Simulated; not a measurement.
## The gap of ZnSe (Stilleite): a ladder of methods and an error budget

The study climbs from cheap functionals to G0W0 on ZnSe (Stilleite) and then asks what each convergence step is worth.

Program: an electronic-structure code. Level of theory: density functionals, hybrids, G0W0, plane waves, PAW. Results are calculated unless marked as measured.

**Experimental background.**

- Gap 2.695 ± 0.003 eV: excitonic gap from free-exciton PL, not corrected for exciton binding; photoluminescence; 300 K; bulk crystal (Bridgman-grown crystal, polished and etched) (“Alloy Disordering Effects on the Thermal Conductivity and Energy Gap Temperature Dependence of Cd1−xZnxSe Ternary Crystals Grown by the Bridgman Method”, 2023, pmc:10253836).

## Step 1: Set-up

The structure is cubic, space group F-43m (No. 216). The conventional cell has a = 5.668 Å, b = 5.668 Å, c = 5.668 Å, α = 90.00°, β = 90.00°, γ = 90.00°. Nearest to Zn lie 4 Se at 2.45 Å. Nearest to Se lie 4 Zn at 2.45 Å. Farther neighbours and most contacts between anions are not listed.

The cell and positions come from the Crystallography Open Database and are kept as given unless a step says otherwise.

## Step 2: PBE bands

The cheap functional maps the bands first; the places of the edges decide which points the dearer methods must see.

This step: DFT, PBE, plane waves, PAW; PAW set soft_1.

input.yaml

```yaml
crystal:
  lattice:
    - [0.0, 2.8338, 2.8338]
    - [2.8338, 0.0, 2.8338]
    - [2.8338, 2.8338, 0.0]
  atoms:
    - { symbol: Zn, position: [0.0, 0.0, 0.0] }
    - { symbol: Se, position: [0.25, 0.25, 0.25] }
kpoints:
  mp_grid: { grid: [8, 8, 8] }
  band_path:
    path:
      - [[0.0, 0.0, 0.0], [-0.5, -0.5, 0.0], [-0.375, -0.375, 0.25]]
      - [[-0.375, 0.0, 0.375], [0.0, 0.0, 0.0], [0.0, 0.0, 0.5], [-0.5, -0.25, 0.25], [-0.5, -0.5, 0.0]]
    npoints: 10
hamiltonian:
  xc: pbe
  pseudopotentials: { kind: paw, paw: { folder: soft_1 } }
scf:
  occupations: { method: fermi_dirac, width: 0.02 }
  n_extra_bands: 4
output:
  eigenvalues: true
  write_density: true
  write_potential: true
  elf: true
  volumetric_format: npy
```

Launch:

```sh
> dft run input.yaml --threads 3 --pin off --max-ram 92160MiB --backend cuda --events-out ev --progress --plain --runs-dir out --devices 1 --max-vram 13GiB
```

Numbers of over 12 decimals in the logs are rounded to 6 here.

The program printed:

```text
scf.n_extra_bands = 4 over 14 filled bands (N_el = 28.0): the run solves 18 bands
GPUs: using 1 of 1 available (devices: 1).
Engine: dft, x86_64-unknown-linux-gnu
Pseudopotentials: kind: paw
Pseudopotential: Zn, paw, valence charge 12, recommended cutoff 420 eV (normal), soft_1/Zn.paw
Pseudopotential: Se, paw, valence charge 16, recommended cutoff 420 eV (normal), soft_1/Se.paw
Functional definition: PBE
  parameter kappa = 0.804
  parameter beta = 0.066725
  exchange = pbe_x(kappa = kappa, mu = beta*pi^2/3)
  correlation = pbe_c(beta = beta)
device memory: the entry about to start is reckoned to put 0.8 GiB on a device that reports 61.1 GiB free (of which the cap on the GPU budget leaves the run 13.0 GiB)
GPU FFT provider: cuFFT
GPU libraries: cuBLAS 13.8.2, cuFFT 12.4.0, cuSOLVER 12.3.4
Crystal: 2 atoms, lattice volume = 45.513 Å³
Basis set: ecut = 420 eV, 893 PW (Γ)
Bands: 18, of which v1, the nominal top of the filled ones, is band 14 counted from 1 (13 counted from 0)
Symmetry: 24 space group operations
Space group: F-43m (ITA 216), of the structure as read, at distance tolerance 3.6e-5 Å
k-points: 29 of 512 (time reversal used)
Non-local potential: Zn, projectors of the file, l = 0: 2, l = 1: 2, l = 2: 3, l = 3: 1
Non-local potential: Se, projectors of the file, l = 0: 2, l = 1: 2, l = 2: 3, l = 3: 1
PAW form: soft (Blöchl's): semilocal exchange-correlation on the pseudo side does not see the compensation charge
PAW one-centre angular grid: Zn, 590 points (default); XC on 64 Gauss nodes
PAW one-centre angular grid: Se, 590 points (default); XC on 64 Gauss nodes
Initial density: superposition of atomic densities (chi_scale 0.1, normalization cell, long waves kept (reshape's long-wave potential 0.00 eV rms))
Initial wavefunctions: pseudopotential atomic-orbital guess
GPU buffer pool allocated for 19683 grid points (all kernels)
GPU transforms: local potential and band sums: pruned to the plane-wave sphere, on 25×27×27
Functional: x = pbe(κ = 0.804, μ = 0.219515), c = pbe(β = 0.066725)
SCF iter   1: F=—  HF=-8789.872758 eV  |F-HF|=—  |Δ(HF+E_count)|=         —  Δρ=6.16e-2  dr2=1.06e0  ethr=3.10e-3  ⟨swp⟩=6.2  Hψ=2841  notcnv=0
preconditioner: auto → none  [insulator: Δε(μ)=1.156 eV  Ē_g=12.790 eV  σ=0.020 eV  W_gap=1.00  n_scr=14 (ndim 8)  ℏωp=23.4 eV  f_vac=0.060  D(μ)=0.00/eV (n_scr^D=0)  ε∞_Penn≈4.3]
SCF iter   2: F=—  HF=-8789.629472 eV  |F-HF|=—  |Δ(HF+E_count)|=   2.43e-1  Δρ=2.57e-2  dr2=2.00e-1  ethr=3.10e-3  ⟨swp⟩=3.0  Hψ=1208  notcnv=0
SCF iter   3: F=—  HF=-8789.542932 eV  |F-HF|=—  |Δ(HF+E_count)|=   8.65e-2  Δρ=1.23e-2  dr2=3.65e-2  ethr=7.13e-4  ⟨swp⟩=2.1  Hψ=1104  notcnv=0
SCF iter   4: F=—  HF=-8789.537356 eV  |F-HF|=—  |Δ(HF+E_count)|=   5.58e-3  Δρ=2.80e-3  dr2=2.07e-3  ethr=1.30e-4  ⟨swp⟩=2.0  Hψ=1103  notcnv=0
SCF iter   5: F=—  HF=-8789.537660 eV  |F-HF|=—  |Δ(HF+E_count)|=   3.03e-4  Δρ=1.03e-3  dr2=3.13e-4  ethr=7.39e-6  ⟨swp⟩=2.0  Hψ=899  notcnv=0
SCF iter   6: F=—  HF=-8789.537764 eV  |F-HF|=—  |Δ(HF+E_count)|=   1.04e-4  Δρ=7.93e-5  dr2=2.18e-6  ethr=1.12e-6  ⟨swp⟩=2.0  Hψ=945  notcnv=0
SCF iter   7: F=—  HF=-8789.537779 eV  |F-HF|=—  |Δ(HF+E_count)|=   1.50e-5  Δρ=3.67e-5  dr2=5.41e-7  ethr=7.77e-9  ⟨swp⟩=2.0  Hψ=928  notcnv=0
SCF iter   8: F=-8789.537778 eV  HF=-8789.537778 eV  |F-HF|=3.77e-8  |Δ(HF+E_count)|=   1.37e-7  Δρ=1.39e-5  dr2=4.75e-8  ethr=3.57e-10  ⟨swp⟩=1.0  Hψ=1566  notcnv=0
SCF 1 converged in 8 iterations: F = -8789.537778 eV  dr2 = 4.75e-8
[...]
device memory: the entry about to start is reckoned to put 1.0 GiB on a device that reports 54.0 GiB free (of which the cap on the GPU budget leaves the run 13.0 GiB)
NSCF: frozen V_eff on 62 k-points, pencils in batches of 32, up to order 80
SCF converged after 8 iterations
Free energy (F): -8789.537778 eV
Harris-Foulkes:  -8789.537778 eV  (|F-HF|=3.77e-8)
Internal energy: -8789.537778 eV  (E = F + TS)
E sigma→0 (E₀):  -8789.537778 eV
Fermi energy:    7.194677 eV
--- Per-component energies (eV) ---
  E_band       = -388.199965
  E_kinetic    = 258.346434
  E_local      = -4840.004040  (includes V_loc(G=0)·N_el)
  E_nonlocal   = 465.988597
  E_hartree    = 2238.777702
  E_xc         = -163.571203
  E_vxc        = -141.448009  (∫ρ·V_xc dr)
  E_paw        = -4028.131764  (= ΣΔE_a)
  E_vpaw       = -608.645337  (= ΣTr[D̂ρ^β])
  E_aug_tail   = -0.000658  (compensation charges beyond the density's cutoff)
  E_ewald      = -2720.942845
  E_smearing   = -0.000000  (= −TS)
  E_closure    = 0.000000  (closes the sum)
  Σ components = -8789.537778   (vs F -8789.537778, Δ=0.00e0)
--- Band table (eV; the first three rows and the last of 29) ---
  k-point 0: bands = [... 10 lower, 0.3716, 6.5414, 6.5414, 6.5414, 7.8259, 12.3501, 12.3501, 12.3501]
  k-point 1: bands = [... 10 lower, 0.3702, 5.2251, 6.3894, 6.3894, 8.8110, 12.2887, 12.6037, 12.6037]
  k-point 2: bands = [... 10 lower, 0.3717, 3.4972, 6.0644, 6.0644, 9.2857, 12.9823, 12.9823, 13.1020]
  k-point 28: bands = [... 10 lower, 0.6714, 1.8564, 3.7810, 3.8790, 12.0240, 12.0861, 13.5097, 14.2540]
```

Wall time 6.9 s (1 × NVIDIA H100 80GB HBM3 (shared by 6 runs) with 3 threads of AMD EPYC 7R13 (Zen 3), shared host); peak memory 0.91 GiB.

In the SCF lines HF is the Harris–Foulkes energy and dr2 the Hartree energy of the density residual, in eV; the loop may stop once dr2 is under the threshold and the program's other checks hold. Hψ counts applications of the Hamiltonian.

Numbers from this step:

- filled bands: 14
- gap: 1.285 eV
- valence top at: Γ
- conduction bottom at: Γ
- least direct gap: 1.285 eV

The gap is direct, at Γ.

The electronic bands at the labelled points (eV, zero at the top of the highest nominally filled band):

```csv
point,band 11,band 12,band 13,band 14,band 15,band 16,band 17,band 18
Γ,-6.17,0.00,0.00,0.00,1.28,5.81,5.81,5.81
halfway,-6.15,-2.88,-1.25,-1.25,3.92,4.03,8.03,8.03
X,-5.99,-4.75,-2.19,-2.19,2.99,3.46,10.72,11.25
halfway,-5.96,-4.74,-2.56,-2.08,3.26,4.06,9.95,10.50
U,-5.91,-4.72,-3.09,-1.79,3.59,5.60,9.04,9.27
jump to K,-5.91,-4.72,-3.09,-1.79,3.59,5.60,9.04,9.27
halfway,-6.15,-3.33,-1.74,-0.50,3.79,5.96,6.66,6.69
Γ,-6.17,0.00,0.00,0.00,1.28,5.81,5.81,5.81
halfway,-6.17,-3.04,-0.48,-0.48,2.74,6.44,6.44,6.56
L,-6.01,-5.23,-0.87,-0.87,2.54,6.39,6.39,8.57
halfway,-5.96,-4.89,-2.41,-1.46,4.23,5.55,7.41,8.67
W,-5.87,-4.68,-2.76,-2.66,5.48,5.54,6.97,7.71
halfway,-5.93,-4.72,-2.48,-2.44,3.88,4.29,9.21,9.30
X,-5.99,-4.75,-2.19,-2.19,2.99,3.46,10.72,11.25
```

Valence density in the ac plane of a cell with a along [110], b along [-110] and c along [001] of the cube at fractional y = 0.000, with atoms of Zn and Se within 0.2 Å of it. It is the smooth field of the valence electrons, not physical close to the nuclei.

Values in e/Å³, 8 rows by 16 columns, each cell a mean:
```
 9  1  0  1  1  0  1  5  9  1  0  1  1  0  1  5
 0  0  1 12 21  2  0  0  0  0  1 12 21  2  0  0
 0  0  1  7 12  1  0  0  0  0  1  7 12  1  0  0
 0  0  0  0  0  0  0  0  0  0  0  0  0  0  0  0
 0  0  0  0  0  0  0  0  0  0  0  0  0  0  0  0
 0  0  0  0  0  0  0  0  0  0  0  0  0  0  0  0
 0  0  0  0  0  0  0  0  0  0  0  0  0  0  0  0
16  1  0  0  0  0  1  9 16  1  0  0  0  0  1  9
```
Columns run along a (8.0 Å), rows up along c (5.7 Å), edges of the conventional cell, whose origin can differ from the input's. Atoms in or near the plane, at fractional coordinates: Zn at (0.50, 0.00), Zn at (0.00, 0.00), Se at (0.75, 0.75), Se at (0.25, 0.75).

Electrostatic potential energy in the ac plane of a cell with a along [110], b along [-110] and c along [001] of the cube at fractional y = 0.000, with atoms of Zn and Se within 0.2 Å of it. With pseudopotentials it is smooth inside the atoms' cores, unlike the true potential.

Ten even steps from '0' (-49 eV) to '9' (11 eV), each cell a mean:
```
0168988983001689889830
3588766786335887667863
8887788688888877886888
9986899679999868996799
9997798689999977986899
9998666799999986667999
9999988999999999889999
9999999999999999999999
9999999999999999999999
9999999999999999999999
9999999999999999999999
9999999999999999999999
6799999998667999999986
1379999985113799999851
0069999982000699999820
```
Columns run along a (8.0 Å; values clipped at the 3rd and 97th percentile), rows up along c (5.7 Å), edges of the conventional cell, whose origin can differ from the input's. Atoms in or near the plane, at fractional coordinates: Zn at (0.50, 0.00), Zn at (0.00, 0.00), Se at (0.75, 0.75), Se at (0.25, 0.75).

## Step 3: PBE+SOC

The many-body steps leave out spin-orbit coupling, so its effect is taken from a two-component run, with twice the bands.

This step: DFT, PBE with spin-orbit coupling, plane waves, PAW; PAW set soft_1.

input.yaml

```yaml
crystal:
  lattice:
    - [0.0, 2.8338, 2.8338]
    - [2.8338, 0.0, 2.8338]
    - [2.8338, 2.8338, 0.0]
  atoms:
    - { symbol: Zn, position: [0.0, 0.0, 0.0] }
    - { symbol: Se, position: [0.25, 0.25, 0.25] }
kpoints:
  mp_grid: { grid: [8, 8, 8] }
  band_path:
    path:
      - [0.0, 0.0, 0.0]
      - [-0.5, -0.5, 0.0]
      - [-0.375, -0.375, 0.25]
      - [-0.375, 0.0, 0.375]
      - [0.0, 0.0, 0.5]
      - [-0.5, -0.25, 0.25]
    npoints: 1
hamiltonian:
  xc: pbe
  pseudopotentials: { kind: paw_fr, paw: { folder: soft_1 } }
scf:
  occupations: { method: fermi_dirac, width: 0.02 }
  n_extra_bands: 8
magnetization:
  noncollinear: true
  spin_orbit: true
output:
  eigenvalues: true
```

The program printed:

```text
[...]
GPUs: using 1 of 1 available (devices: 1).
[...]
non-collinear run that drives no moment, with spin-orbit: no starting moment large enough to seed its density (crystal.atoms[].spin), no starting occupations that ask for one, no magnetisation constraint and no magnetic field, so the semilocal B_xc is pinned to zero
[...]
GPU FFT provider: cuFFT
[...]
k-point 0: bands = [... 24 lower, 6.6673, 6.6673, 6.6673, 6.6673, 7.8269, 7.8269, 12.2511, 12.2511, ... 4 higher]
  k-point 1: bands = [... 24 lower, 6.2757, 6.2757, 6.5073, 6.5171, 8.8140, 8.8140, 12.2819, 12.2819, ... 4 higher]
  k-point 2: bands = [... 24 lower, 5.9448, 5.9448, 6.1752, 6.1886, 9.2859, 9.2859, 12.9324, 12.9324, ... 4 higher]
  k-point 28: bands = [... 24 lower, 3.6673, 3.8438, 3.8934, 3.9103, 11.9199, 12.0217, 12.1013, 12.1696, ... 4 higher]
[key lines of the parts left out:]
SCF converged after 8 iterations
Magnetization: |M| = 0.0000 μB,  M = (+0.0000, +0.0000, +0.0000) μB
Free energy (F): -8789.767957 eV
Fermi energy:    7.254032 eV
```

It took 11 s on 1 × NVIDIA H100 80GB HBM3 (shared by 6 runs) with 3 threads; peak memory 1 GiB; 6.5 s of CPU time.

This step gave:

* gap: 1.160 eV
* valence top at: Γ
* conduction bottom at: Γ
* least direct gap: 1.160 eV

The gap stands −0.12 eV against PBE.

## Step 4: HSE06

HSE06 mixes in a quarter of exact exchange at short range. Exchange couples all pairs of k points, which makes a full band path dear, so levels are read on the mesh and at chosen points.

This step: DFT, HSE06, plane waves, PAW; PAW set soft_1.

input.yaml

```yaml
crystal:
  lattice:
    - [0.0, 2.8338, 2.8338]
    - [2.8338, 0.0, 2.8338]
    - [2.8338, 2.8338, 0.0]
  atoms:
    - { symbol: Zn, position: [0.0, 0.0, 0.0] }
    - { symbol: Se, position: [0.25, 0.25, 0.25] }
kpoints:
  mp_grid: { grid: [4, 4, 4] }
  band_path:
    path:
      - [0.0, 0.0, 0.0]
      - [-0.5, -0.5, 0.0]
      - [-0.375, -0.375, 0.25]
      - [-0.375, 0.0, 0.375]
      - [0.0, 0.0, 0.5]
      - [-0.5, -0.25, 0.25]
    npoints: 1
hamiltonian:
  xc: hse06
  pseudopotentials: { kind: paw, paw: { folder: soft_1 } }
scf:
  occupations: { method: fixed }
  n_extra_bands: 4
output:
  eigenvalues: true
  write_density: true
  write_potential: true
  elf: true
  volumetric_format: npy
```

The program printed:

```text
[...]
GPUs: using 1 of 1 available (devices: 1).
[...]
davidson cushion auto → on  (no smearing: the cushion is to keep the highest requested band from converging to the state above it; pin scf.eigensolver.cushion to override)
[...]
GPU FFT provider: cuFFT
GPU libraries: cuBLAS 13.8.2, cuFFT 12.4.0, cuSOLVER 12.3.4
Crystal: 2 atoms, lattice volume = 45.513 Å³
Basis set: ecut = 420 eV, 893 PW (Γ)
[...]
E sigma→0 (E₀):  -8791.140042 eV
Fermi energy:    5.908644 eV
[...]
--- Band table (eV; the first three rows and the last of 8) ---
  k-point 0: bands = [... 10 lower, -2.0298, 5.9086, 5.9086, 5.9086, 8.3428, 12.8552, 12.8552, 12.8552]
  k-point 1: bands = [... 10 lower, -2.0304, 2.6852, 5.4102, 5.4102, 9.7969, 13.5140, 13.5140, 13.6460]
  k-point 2: bands = [... 10 lower, -1.8434, 0.3777, 4.9960, 4.9960, 9.5675, 13.4031, 13.4031, 15.6361]
  k-point 7: bands = [... 10 lower, -1.6870, 0.9909, 2.9150, 3.1360, 12.3381, 12.7950, 14.1113, 14.6748]
[key lines of the parts left out:]
Free energy (F): -8791.140042 eV
```

Run time: 18 s. Hardware: 1 × NVIDIA H100 80GB HBM3 (shared by 6 runs) with 3 threads; peak memory 1 GiB.

This step gave:

```
gap                  : 2.434 eV
valence top at       : Γ
conduction bottom at : Γ
least direct gap     : 2.434 eV
```

The gap stands +1.15 eV against PBE.

## Step 5: HSE06+SOC

This step: DFT, HSE06 with spin-orbit coupling, plane waves, PAW; PAW set soft_1.

input.yaml: that of step 4 with these lines changed.

```diff
@@ -21,6 +21,9 @@
   xc: hse06
-  pseudopotentials: { kind: paw, paw: { folder: soft_1 } }
+  pseudopotentials: { kind: paw_fr, paw: { folder: soft_1 } }
 scf:
   occupations: { method: fixed }
-  n_extra_bands: 4
+  n_extra_bands: 8
+magnetization:
+  noncollinear: true
+  spin_orbit: true
 output:
```

The program printed:

```text
[...]
GPUs: using 1 of 1 available (devices: 1).
[...]
GPU FFT provider: cuFFT
GPU libraries: cuBLAS 13.8.2, cuFFT 12.4.0, cuSOLVER 12.3.4
Crystal: 2 atoms, lattice volume = 45.513 Å³
Basis set: ecut = 420 eV, 893 PW (Γ)
Bands: 36, of which v1, the nominal top of the filled ones, is band 28 counted from 1 (27 counted from 0)
Symmetry: 24 space group operations + 24 with time reversal
[...]
--- Band table (eV; the first three rows and the last of 8) ---
  k-point 0: bands = [... 24 lower, 6.0505, 6.0505, 6.0505, 6.0505, 8.3430, 8.3430, 12.7577, 12.7577, ... 4 higher]
  k-point 1: bands = [... 24 lower, 5.2772, 5.2772, 5.5381, 5.5494, 9.7967, 9.7967, 13.4655, 13.4655, ... 4 higher]
  k-point 2: bands = [... 24 lower, 4.8645, 4.8645, 5.1247, 5.1247, 9.5673, 9.5673, 13.3724, 13.3724, ... 4 higher]
  k-point 7: bands = [... 24 lower, 2.7941, 2.9944, 3.1532, 3.1559, 12.3151, 12.3370, 12.7295, 12.8785, ... 4 higher]
[key lines of the parts left out:]
Magnetization: |M| = 0.0000 μB,  M = (+0.0000, +0.0000, +0.0000) μB
Free energy (F): -8789.792147 eV
Fermi energy:    6.050456 eV
```

It took 28 s on 1 × NVIDIA H100 80GB HBM3 (shared by 6 runs) with 3 threads; peak memory 1.4 GiB.

Numbers from this step:

```
gap                  : 2.293 eV
valence top at       : Γ
conduction bottom at : Γ
least direct gap     : 2.293 eV
```

The gap stands −0.14 eV against HSE06.

## Step 6: G0W0, 8×8×8 mesh, 189 empty bands, screening to 150 eV, hard PAW files

G0W0 replaces the xc potential by the self-energy, built once from these orbitals. Only a window of levels is corrected, while the sums run over the empty bands that the input names. This step takes hard PAW files.

This step: G0W0 on PBE, plane waves, PAW.

input.yaml

```yaml
crystal:
  lattice:
    - [0.0, 2.8338, 2.8338]
    - [2.8338, 0.0, 2.8338]
    - [2.8338, 2.8338, 0.0]
  atoms:
    - { symbol: Zn, position: [0.0, 0.0, 0.0] }
    - { symbol: Se, position: [0.25, 0.25, 0.25] }
kpoints:
  mp_grid: { grid: [8, 8, 8] }
hamiltonian:
  xc: pbe
  pseudopotentials: { kind: paw, source: dft }
scf:
  occupations: { method: fixed }
gw:
  n_empty_bands: 189
  ecut_chi: 150
  qp_bands: [v2, c2]
  qp_kpoints: band_edges
  screening: { model: contour_deformation }
```

The program printed:

```text
GPUs: using 1 of 1 available (devices: 1).
[...]
GPU FFT provider: cuFFT
GPU libraries: cuBLAS 13.8.2, cuFFT 12.4.0, cuSOLVER 12.3.4
Crystal: 2 atoms, lattice volume = 45.513 Å³
Basis set: ecut = 660 eV, 1807 PW (Γ)
Bands: 22, of which v1, the nominal top of the filled ones, is band 18 counted from 1 (17 counted from 0)
Symmetry: 24 space group operations
[...]
k-points: 29 of 512 (time reversal used)
[...]
1    20     13.8975    -7.3839    -4.3705   -11.9728  0.7789    14.1169    14.1158  root
[...]
28    17      5.3869   -20.4351     3.1400   -16.3074  0.7378     4.3620     4.3993  root
    28    18      5.4867   -16.7701     2.4287   -13.4175  0.7436     4.5326     4.5628  root
    28    19     13.6284    -8.0722    -3.9940   -12.1185  0.7791    13.6808    13.6808  root
    28    20     13.7012   -10.0850    -4.8359   -15.3698  0.7556    14.1559    14.1501  root
[key lines of the parts left out:]
SCF converged after 8 iterations
Free energy (F): -12953.680224 eV
Fermi energy:    8.145973 eV
```

It took 45 s on 1 × NVIDIA H100 80GB HBM3 (shared by 6 runs) with 3 threads; peak memory 1.5 GiB.

This step gave:

| Item | Value |
| --- | --- |
| bands summed | 207 |
| RPA ε∞ on this mesh (eigenvalues) | 7.378, 7.378, 7.378 |
| plane waves in the screening matrix | 181 |
| G0W0 gap on the mesh | 2.364 eV |
| k of the valence top | 0, 0, 0 |
| k of the conduction bottom | 0, 0, 0 |
| starting gap on the mesh | 1.290 eV |
| least direct G0W0 gap on the computed points | 2.364 eV |

The gap on the mesh goes from 1.29 eV to 2.36 eV, a correction of +1.07 eV. Between the two edge states, bare exchange in place of the xc potential would open the gap by 6.76 eV, and correlation takes back 5.68 eV.

(Part 1 of 2 ends here.)

[Paths, hosts, dates, memory and timing lines, banners, echoed tables and standing remarks are left out of the program output.]

[Logs are printed without paths, hosts, clocks, repeated set-up lines and the standing remarks that a program may print on its own settings, such as how far it seeks lower states.]

[Runs of the session that timed out or met a known fault of the program may be left out.]

[Cells called generated may have been cut or substituted from an entry of the Crystallography Open Database or the Materials Project.]

[Hosts, paths, dates, database ids (printed as entryN), source tags and the programs' standing remarks are cut or masked in the printed files.]
